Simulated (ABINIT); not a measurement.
## AgI (P6_3mc): how ε∞ follows the gap

The empty bands of AgI (P6_3mc) are shifted up rigidly by Δ, and ε∞ along x is computed for each shift. x, y and z are the Cartesian axes of the input cell.

Symmetry: P6_3mc, No. 186, hexagonal system. The conventional cell has a = 4.590 Å, b = 4.590 Å, c = 7.520 Å, α = 90.00°, β = 90.00°, γ = 120.00°. Around I on site b lie 4 Ag at 2.78 to 2.82 Å. Around Ag on site b lie 4 I at 2.78 to 2.82 Å.

Method: ABINIT 10.8.3, PBE, independent particles, k-mesh 9×9×5, Lorentzian half width 0.04 eV.

Launch of the response step: `optic optic.abi`. The series took 17.7 min in all, its band step included, on 4 threads of AMD EPYC (Zen 3), on a shared host.

| Δ (eV) | ε∞ along x |
| --- | --- |
| 0.00 | 5.495 |
| 0.40 | ? |
| 0.80 | 4.874 |
| 1.20 | 4.636 |
| 1.60 | 4.430 |
| 2.00 | 4.249 |

With one effective transition at E₀ and fixed dipole strength, ε∞ − 1 = A/(E₀ + Δ), so 1/(ε∞ − 1) is linear in Δ.

Working, on the rows shown:

| x = Δ (eV) | y = 1/(ε∞ − 1) |
| --- | --- |
| 0 | 0.222469 |
| 0.8 | 0.258131 |
| 1.2 | 0.275028 |
| 1.6 | 0.291545 |
| 2 | 0.307787 |

Means: x̄ = 1.12, ȳ = 0.27099. Σ(x − x̄)(y − ȳ) = 0.101, Σ(x − x̄)² = 2.368. Slope = 0.101 / 2.368 = 0.04266; intercept = ȳ − slope · x̄ = 0.22321. Turned back into ε∞ along x, the line misses the rows shown by at most 0.015.

Problem. Predict the last column of the withheld row from the fit.

Solution. At x = 0.4 the line gives y = 0.24027, that is 5.162. The run gave 5.154, so the interpolation is off by 0.0079, 0.6 % of the range in the table.

Refitted with all rows, the slope is 0.04257 and the intercept 0.22338. These give E₀ = intercept/slope = 5.2 eV, far above the least direct gap of 1.37 eV: most of the screening comes from transitions well over the edge. Over the first step ε∞ falls by 15 % per eV. The cell comes from an older database entry, whose edges can be off by a per cent or so. Excitons are left out and so are local fields; PBE gaps are as a rule too small. The values come from a sum over the points of one k-mesh and carry its error, which grows as the direct gap shrinks. Spin-orbit coupling is left out.
